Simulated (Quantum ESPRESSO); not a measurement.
# Magnetic state of CaSi3Ir from several starts

Does CaSi3Ir prefer parallel or opposed moments?

Program: Quantum ESPRESSO 7.5. Level of theory: PBE; plane waves with GBRV 1.5 PBE potentials, no spin-orbit coupling. Results are calculated unless marked as measured.

**1. Starting point**

The structure is tetragonal, space group I4mm (No. 107). Conventional cell: a = 4.189 Å, b = 4.189 Å, c = 9.887 Å, α = 90.00°, β = 90.00°, γ = 90.00°. Nearest to Ca lie 12 Si at 3.10 to 3.31 Å and 4 Ir at 3.30 Å. Si has 1 Ir at 2.35 Å and 4 Si at 2.57 Å and 4 Ca at 3.10 Å nearest. Nearest to Si lie 2 Ir at 2.37 Å and 6 Si at 2.57 to 2.96 Å and 4 Ca at 3.17 to 3.31 Å. Nearest to Ir lie 5 Si at 2.35 to 2.37 Å and 4 Ca at 3.30 Å. Farther neighbours are not listed.

The cell comes from Materials Project 2023-11-01, a database of computed structures, and need not be the stable phase.

**2. Run 1, typed as ferro +**

The signs are those of the starting moments on the seeded atoms, the atoms that are given a moment.

pw.in

```
&CONTROL
  calculation = 'scf'
  prefix = 'pwscf'
  outdir = './tmp'
  pseudo_dir = './pseudo'
  disk_io = 'nowf'
/
&SYSTEM
  ibrav = 0
  celldm(1) = 8
  nat = 5
  ntyp = 3
  ecutwfc = 40
  ecutrho = 280
  nbnd = 28
  occupations = 'smearing'
  smearing = 'fd'
  degauss = 0.00367493
  nspin = 2
  starting_magnetization(1) = 0
  starting_magnetization(2) = 0
  starting_magnetization(3) = 0.0667
/
&ELECTRONS
  conv_thr = 1d-08
  electron_maxstep = 150
  mixing_beta = 0.3
/
ATOMIC_SPECIES
Ca     40.0780 ca_pbe_v1.uspp.F.UPF
Si     28.0850 si_pbe_v1.uspp.F.UPF
Ir    192.2170 ir_pbe_v1.2.uspp.F.UPF
CELL_PARAMETERS alat
  -0.4947547005156    0.4947547005156    1.1676812460340
   0.4947547005156   -0.4947547005156    1.1676812460340
   0.4947547005156    0.4947547005156   -1.1676812460340
ATOMIC_POSITIONS crystal
Ca      0.9999746500    0.9999746500    0.0000000000
Si      0.4089519400    0.4089519400    0.0000000000
Si      0.2590425900    0.7590425900    0.5000000000
Si      0.7590425900    0.2590425900    0.5000000000
Ir      0.6471182400    0.6471182400    0.0000000000
K_POINTS automatic
10 10 10 0 0 0
```

Run with:

```bash
> OMP_NUM_THREADS=1 mpirun -n 4 pw.x -nk 4 -in pw.in > pw.out
```

The log of the run:

```text
Program PWSCF v.7.5 starts

     Message from routine setup:
     using ibrav=0 with symmetry is DISCOURAGED, use correct ibrav instead

     K-points division:     npool     =       4
     Subspace diagonalization in iterative solution of the eigenvalue problem:

     G-vector sticks info
     --------------------
     sticks:   dense  smooth     PW     G-vecs:    dense   smooth      PW
     Sum        2321    1327    459                46241    20021    4151

     Using Slab Decomposition

     bravais-lattice index     =            0
     lattice parameter (alat)  =       8.0000  a.u.
     unit-cell volume          =     585.3749 (a.u.)^3
     number of atoms/cell      =            5
     number of atomic types    =            3
     number of electrons       =        37.00
     number of Kohn-Sham states=           28
     kinetic-energy cutoff     =      40.0000  Ry
     charge density cutoff     =     280.0000  Ry
     scf convergence threshold =      1.0E-08
     mixing beta               =       0.3000
     number of iterations used =            8  plain     mixing
     Exchange-correlation= SLA  PW   PBE  PBE
                           (   1   4   3   4   0   0   0)

     celldm(1)=   8.000000  celldm(2)=   0.000000  celldm(3)=   0.000000
     celldm(4)=   0.000000  celldm(5)=   0.000000  celldm(6)=   0.000000

     crystal axes: (cart. coord. in units of alat)
               a(1) = (  -0.494755   0.494755   1.167681 )
               a(2) = (   0.494755  -0.494755   1.167681 )
               a(3) = (   0.494755   0.494755  -1.167681 )

     reciprocal axes: (cart. coord. in units 2 pi/alat)
               b(1) = (  0.000000  1.010602  0.428199 )
               b(2) = (  1.010602  0.000000  0.428199 )
               b(3) = (  1.010602  1.010602  0.000000 )

     PseudoPot. # 1 for Ca read from file:
     ca_pbe_v1.uspp.F.UPF
     Pseudo is Ultrasoft + core correction, Zval = 10.0
     Generated by new atomic code, or converted to UPF format
     Using radial grid of  845 points,  6 beta functions with:
                l(1) =   0
                l(2) =   0
                l(3) =   1
                l(4) =   1
                l(5) =   2
                l(6) =   2
     Q(r) pseudized with  8 coefficients,  rinner =    1.500   1.500   1.500
                                                       1.500   1.500

     PseudoPot. # 2 for Si read from file:
     si_pbe_v1.uspp.F.UPF
     Pseudo is Ultrasoft + core correction, Zval =  4.0
     Generated by new atomic code, or converted to UPF format
     Using radial grid of  899 points,  6 beta functions with:
                l(1) =   0
                l(2) =   0
                l(3) =   1
                l(4) =   1
                l(5) =   2
                l(6) =   2
     Q(r) pseudized with  8 coefficients,  rinner =    0.900   0.900   0.900
                                                       0.900   0.900

     PseudoPot. # 3 for Ir read from file:
     ir_pbe_v1.2.uspp.F.UPF
     Pseudo is Ultrasoft + core correction, Zval = 15.0
     Generated by new atomic code, or converted to UPF format
     Using radial grid of  983 points,  7 beta functions with:
                l(1) =   0
                l(2) =   0
                l(3) =   1
                l(4) =   1
                l(5) =   1
                l(6) =   2
                l(7) =   2
     Q(r) pseudized with  8 coefficients,  rinner =    1.400   1.400   1.400
                                                       1.400   1.400

     atomic species   valence    mass     pseudopotential
     Ca               10.00    40.07800     Ca( 1.00)
     Si                4.00    28.08500     Si( 1.00)
     Ir               15.00   192.21700     Ir( 1.00)

     Starting magnetic structure
     atomic species   magnetization
     Ca              0.000
     Si              0.000
     Ir              0.067

      8 Sym. Ops. (no inversion) found

   Cartesian axes

     site n.     atom                  positions (alat units)
         1        Ca     tau(   1) = (  -0.0000000  -0.0000000   2.3353033  )
         2        Si     tau(   2) = (  -0.0000000  -0.0000000   0.9550510  )
         3        Si     tau(   3) = (   0.4947547   0.0000000   0.6049583  )
         4        Si     tau(   4) = (   0.0000000   0.4947547   0.6049583  )
         5        Ir     tau(   5) = (   0.0000000   0.0000000   1.5112557  )

     number of k points=   102  Fermi-Dirac smearing, width (Ry)=  0.0037

     Number of k-points >= 100: set verbosity='high' to print them.

     Dense  grid:    46241 G-vectors     FFT dimensions: (  60,  60,  60)

     Smooth grid:    20021 G-vectors     FFT dimensions: (  45,  45,  45)

     Generating pointlists ...
     new r_m :   0.3016 (alat units)  2.4132 (a.u.) for type    1
     new r_m :   0.2294 (alat units)  1.8355 (a.u.) for type    2
     new r_m :   0.2294 (alat units)  1.8355 (a.u.) for type    3

     Initial potential from superposition of free atoms

     starting charge      36.4925, renormalised to      37.0000

     negative rho (up, down):  1.946E-01 1.701E-01
     Starting wfcs are   34 randomized atomic wfcs

     Self-consistent Calculation

     iteration #  1     ecut=    40.00 Ry     beta= 0.30
     Davidson diagonalization with overlap
     ethr =  1.00E-02,  avg # of iterations =  3.5

     negative rho (up, down):  1.750E-01 1.551E-01

     total energy              =    -285.17955593 Ry
     estimated scf accuracy    <       1.89868025 Ry

     total magnetization       =     0.26 Bohr mag/cell
     absolute magnetization    =     0.40 Bohr mag/cell

     iteration #  2     ecut=    40.00 Ry     beta= 0.30
     Davidson diagonalization with overlap
     ethr =  5.13E-03,  avg # of iterations =  2.0

     negative rho (up, down):  1.748E-01 1.578E-01

     total energy              =    -285.64861780 Ry
     estimated scf accuracy    <       0.78632117 Ry

     total magnetization       =     0.07 Bohr mag/cell
     absolute magnetization    =     0.16 Bohr mag/cell

     iteration #  3     ecut=    40.00 Ry     beta= 0.30
     Davidson diagonalization with overlap
     ethr =  2.13E-03,  avg # of iterations =  1.0

     negative rho (up, down):  1.657E-01 1.560E-01

     total energy              =    -285.71126812 Ry
     estimated scf accuracy    <       0.05030245 Ry

     total magnetization       =     0.10 Bohr mag/cell
     absolute magnetization    =     0.18 Bohr mag/cell

     [... further iterations left out ...]

     iteration #  9     ecut=    40.00 Ry     beta= 0.30
     Davidson diagonalization with overlap
     ethr =  3.45E-08,  avg # of iterations =  2.8

     negative rho (up, down):  1.581E-01 1.580E-01

     total energy              =    -285.72401750 Ry
     estimated scf accuracy    <       0.00003467 Ry

     total magnetization       =     0.00 Bohr mag/cell
     absolute magnetization    =     0.01 Bohr mag/cell

     iteration # 10     ecut=    40.00 Ry     beta= 0.30
     Davidson diagonalization with overlap
     ethr =  3.45E-08,  avg # of iterations =  2.0

     negative rho (up, down):  1.580E-01 1.580E-01

     total energy              =    -285.72402605 Ry
     estimated scf accuracy    <       0.00000652 Ry

     total magnetization       =    -0.00 Bohr mag/cell
     absolute magnetization    =     0.00 Bohr mag/cell

     iteration # 11     ecut=    40.00 Ry     beta= 0.30
     Davidson diagonalization with overlap
     ethr =  1.76E-08,  avg # of iterations =  1.0

     negative rho (up, down):  1.580E-01 1.580E-01

     total energy              =    -285.72402655 Ry
     estimated scf accuracy    <       0.00000048 Ry

     total magnetization       =    -0.00 Bohr mag/cell
     absolute magnetization    =     0.00 Bohr mag/cell

     iteration # 12     ecut=    40.00 Ry     beta= 0.30
     Davidson diagonalization with overlap
     ethr =  1.29E-09,  avg # of iterations =  2.7

     negative rho (up, down):  1.580E-01 1.580E-01

     Magnetic moment per site  (integrated on atomic sphere of radius R)
     atom   1 (R=0.302)  charge=  8.5307  magn= -0.0000
     atom   2 (R=0.229)  charge=  1.8116  magn= -0.0000
     atom   3 (R=0.229)  charge=  1.7998  magn= -0.0000
     atom   4 (R=0.229)  charge=  1.7998  magn= -0.0000
     atom   5 (R=0.229)  charge= 11.5875  magn=  0.0001

     End of self-consistent calculation

     Number of k-points >= 100: set verbosity='high' to print the bands.

     the Fermi energy is    11.4345 ev

!    total energy              =    -285.72402671 Ry
     estimated scf accuracy    <          3.7E-09 Ry
     smearing contrib. (-TS)   =      -0.00126375 Ry
     internal energy E=F+TS    =    -285.72276296 Ry

     The total energy is F=E-TS. E is the sum of the following terms:
     one-electron contribution =     -82.10178020 Ry
     hartree contribution      =      59.17524112 Ry
     xc contribution           =     -75.53179808 Ry
     ewald contribution        =    -187.26442581 Ry

     total magnetization       =    -0.00 Bohr mag/cell
     absolute magnetization    =     0.00 Bohr mag/cell

     convergence has been achieved in  12 iterations

=------------------------------------------------------------------------------=
   JOB DONE.
=------------------------------------------------------------------------------=
```

The job ended after 3.6 min (4 MPI ranks of AMD EPYC 7571, shared host; peak memory 0.81 GiB; 14 min of CPU time).

Spin moment in the atom's sphere by atom:

```
atom  spin moment in the atom's sphere (μB)
 Ca1                                 0.0000
 Si2                                 0.0000
 Si3                                 0.0000
 Si4                                 0.0000
 Ir5                                 0.0001
```

Numbers from this step:

* smearing term TS: 0.01719 eV
* magnetization: 0 μB
* absolute magnetization: 0 μB
* final state: non-magnetic

**3. Run 2 (antiferro q=(0,1/2,0) +−)**

This order needs a doubled cell of 10 atoms. The wavevector q is in fractions of the reciprocal vectors of the crystal's primitive cell, as the cells of these inputs are built from it; moments change sign between cells as cos(2π q·R).

pw.in

```
&CONTROL
  calculation = 'scf'
  prefix = 'pwscf'
  outdir = './tmp'
  pseudo_dir = './pseudo'
  disk_io = 'nowf'
/
&SYSTEM
  ibrav = 0
  celldm(1) = 8
  nat = 10
  ntyp = 4
  ecutwfc = 40
  ecutrho = 280
  nbnd = 50
  occupations = 'smearing'
  smearing = 'fd'
  degauss = 0.00367493
  nspin = 2
  starting_magnetization(1) = 0
  starting_magnetization(2) = 0
  starting_magnetization(3) = 0.0667
  starting_magnetization(4) = -0.0667
/
&ELECTRONS
  conv_thr = 2d-08
  electron_maxstep = 150
  mixing_beta = 0.3
/
ATOMIC_SPECIES
Ca     40.0780 ca_pbe_v1.uspp.F.UPF
Si     28.0850 si_pbe_v1.uspp.F.UPF
Ir1   192.2170 ir_pbe_v1.2.uspp.F.UPF
Ir2   192.2170 ir_pbe_v1.2.uspp.F.UPF
CELL_PARAMETERS alat
  -0.4947547005156    0.4947547005156    1.1676812460340
   0.9895094010312   -0.9895094010312    2.3353624920680
   0.4947547005156    0.4947547005156   -1.1676812460340
ATOMIC_POSITIONS crystal
Ca      0.9999746500    0.4999873250    0.0000000000
Ca      0.9999746500    0.9999873250    0.0000000000
Si      0.4089519400    0.2044759700    0.0000000000
Si      0.4089519400    0.7044759700    0.0000000000
Si      0.2590425900    0.3795212950    0.5000000000
Si      0.2590425900    0.8795212950    0.5000000000
Si      0.7590425900    0.1295212950    0.5000000000
Si      0.7590425900    0.6295212950    0.5000000000
Ir1     0.6471182400    0.3235591200    0.0000000000
Ir2     0.6471182400    0.8235591200    0.0000000000
K_POINTS automatic
10 5 10 0 0 0
```

The log of the run:

```text
     [... lines left out ...]
Program PWSCF v.7.5 starts
     [... lines left out ...]
     number of atoms/cell      =           10
     [... lines left out ...]
     number of electrons       =        74.00
     number of Kohn-Sham states=           50
     kinetic-energy cutoff     =      40.0000  Ry
     charge density cutoff     =     280.0000  Ry
     scf convergence threshold =      2.0E-08
     [... lines left out ...]
      2 Sym. Ops. (no inversion) found
     [... lines left out ...]
     number of k points=   141  Fermi-Dirac smearing, width (Ry)=  0.0037
     [... lines left out ...]
     iteration # 11     ecut=    40.00 Ry     beta= 0.30
     [... lines left out ...]
[key lines of the parts left out:]
total energy              =    -571.44805339 Ry
total magnetization       =    -0.00 Bohr mag/cell
```

Wall time 22 min (4 MPI ranks); peak memory 2.1 GiB.

Residual by cycle:

cycle, log10 residual and a bar from the least value:
```
        1        1.7 ##############################
        2        1.3 ############################
        3        0.2 ######################
        4        0.1 ######################
        5        0.0 #####################
        6       -0.5 ###################
        7       -2.2 ##########
        8       -2.2 ##########
        9       -2.8 ######
       10       -4.1
```

The run was cut off at its time limit.

After 10 cycles the residual stands at 8.4e-5.

[end of part 1 of 2]

[Logs and program files are shortened in this print: banners, set-up blocks, solver, clock and traceback lines can be left out without a mark of their own.]

[Logs are printed without paths, hosts, clocks, repeated set-up lines and the standing remarks that a program may print on its own settings, such as how far it seeks lower states.]

[Hosts, paths, dates, database ids (printed as entryN), source tags and the programs' standing remarks are cut or masked in the printed files.]

[Where a cell is said to come from a database of computed structures, the database is the Materials Project.]
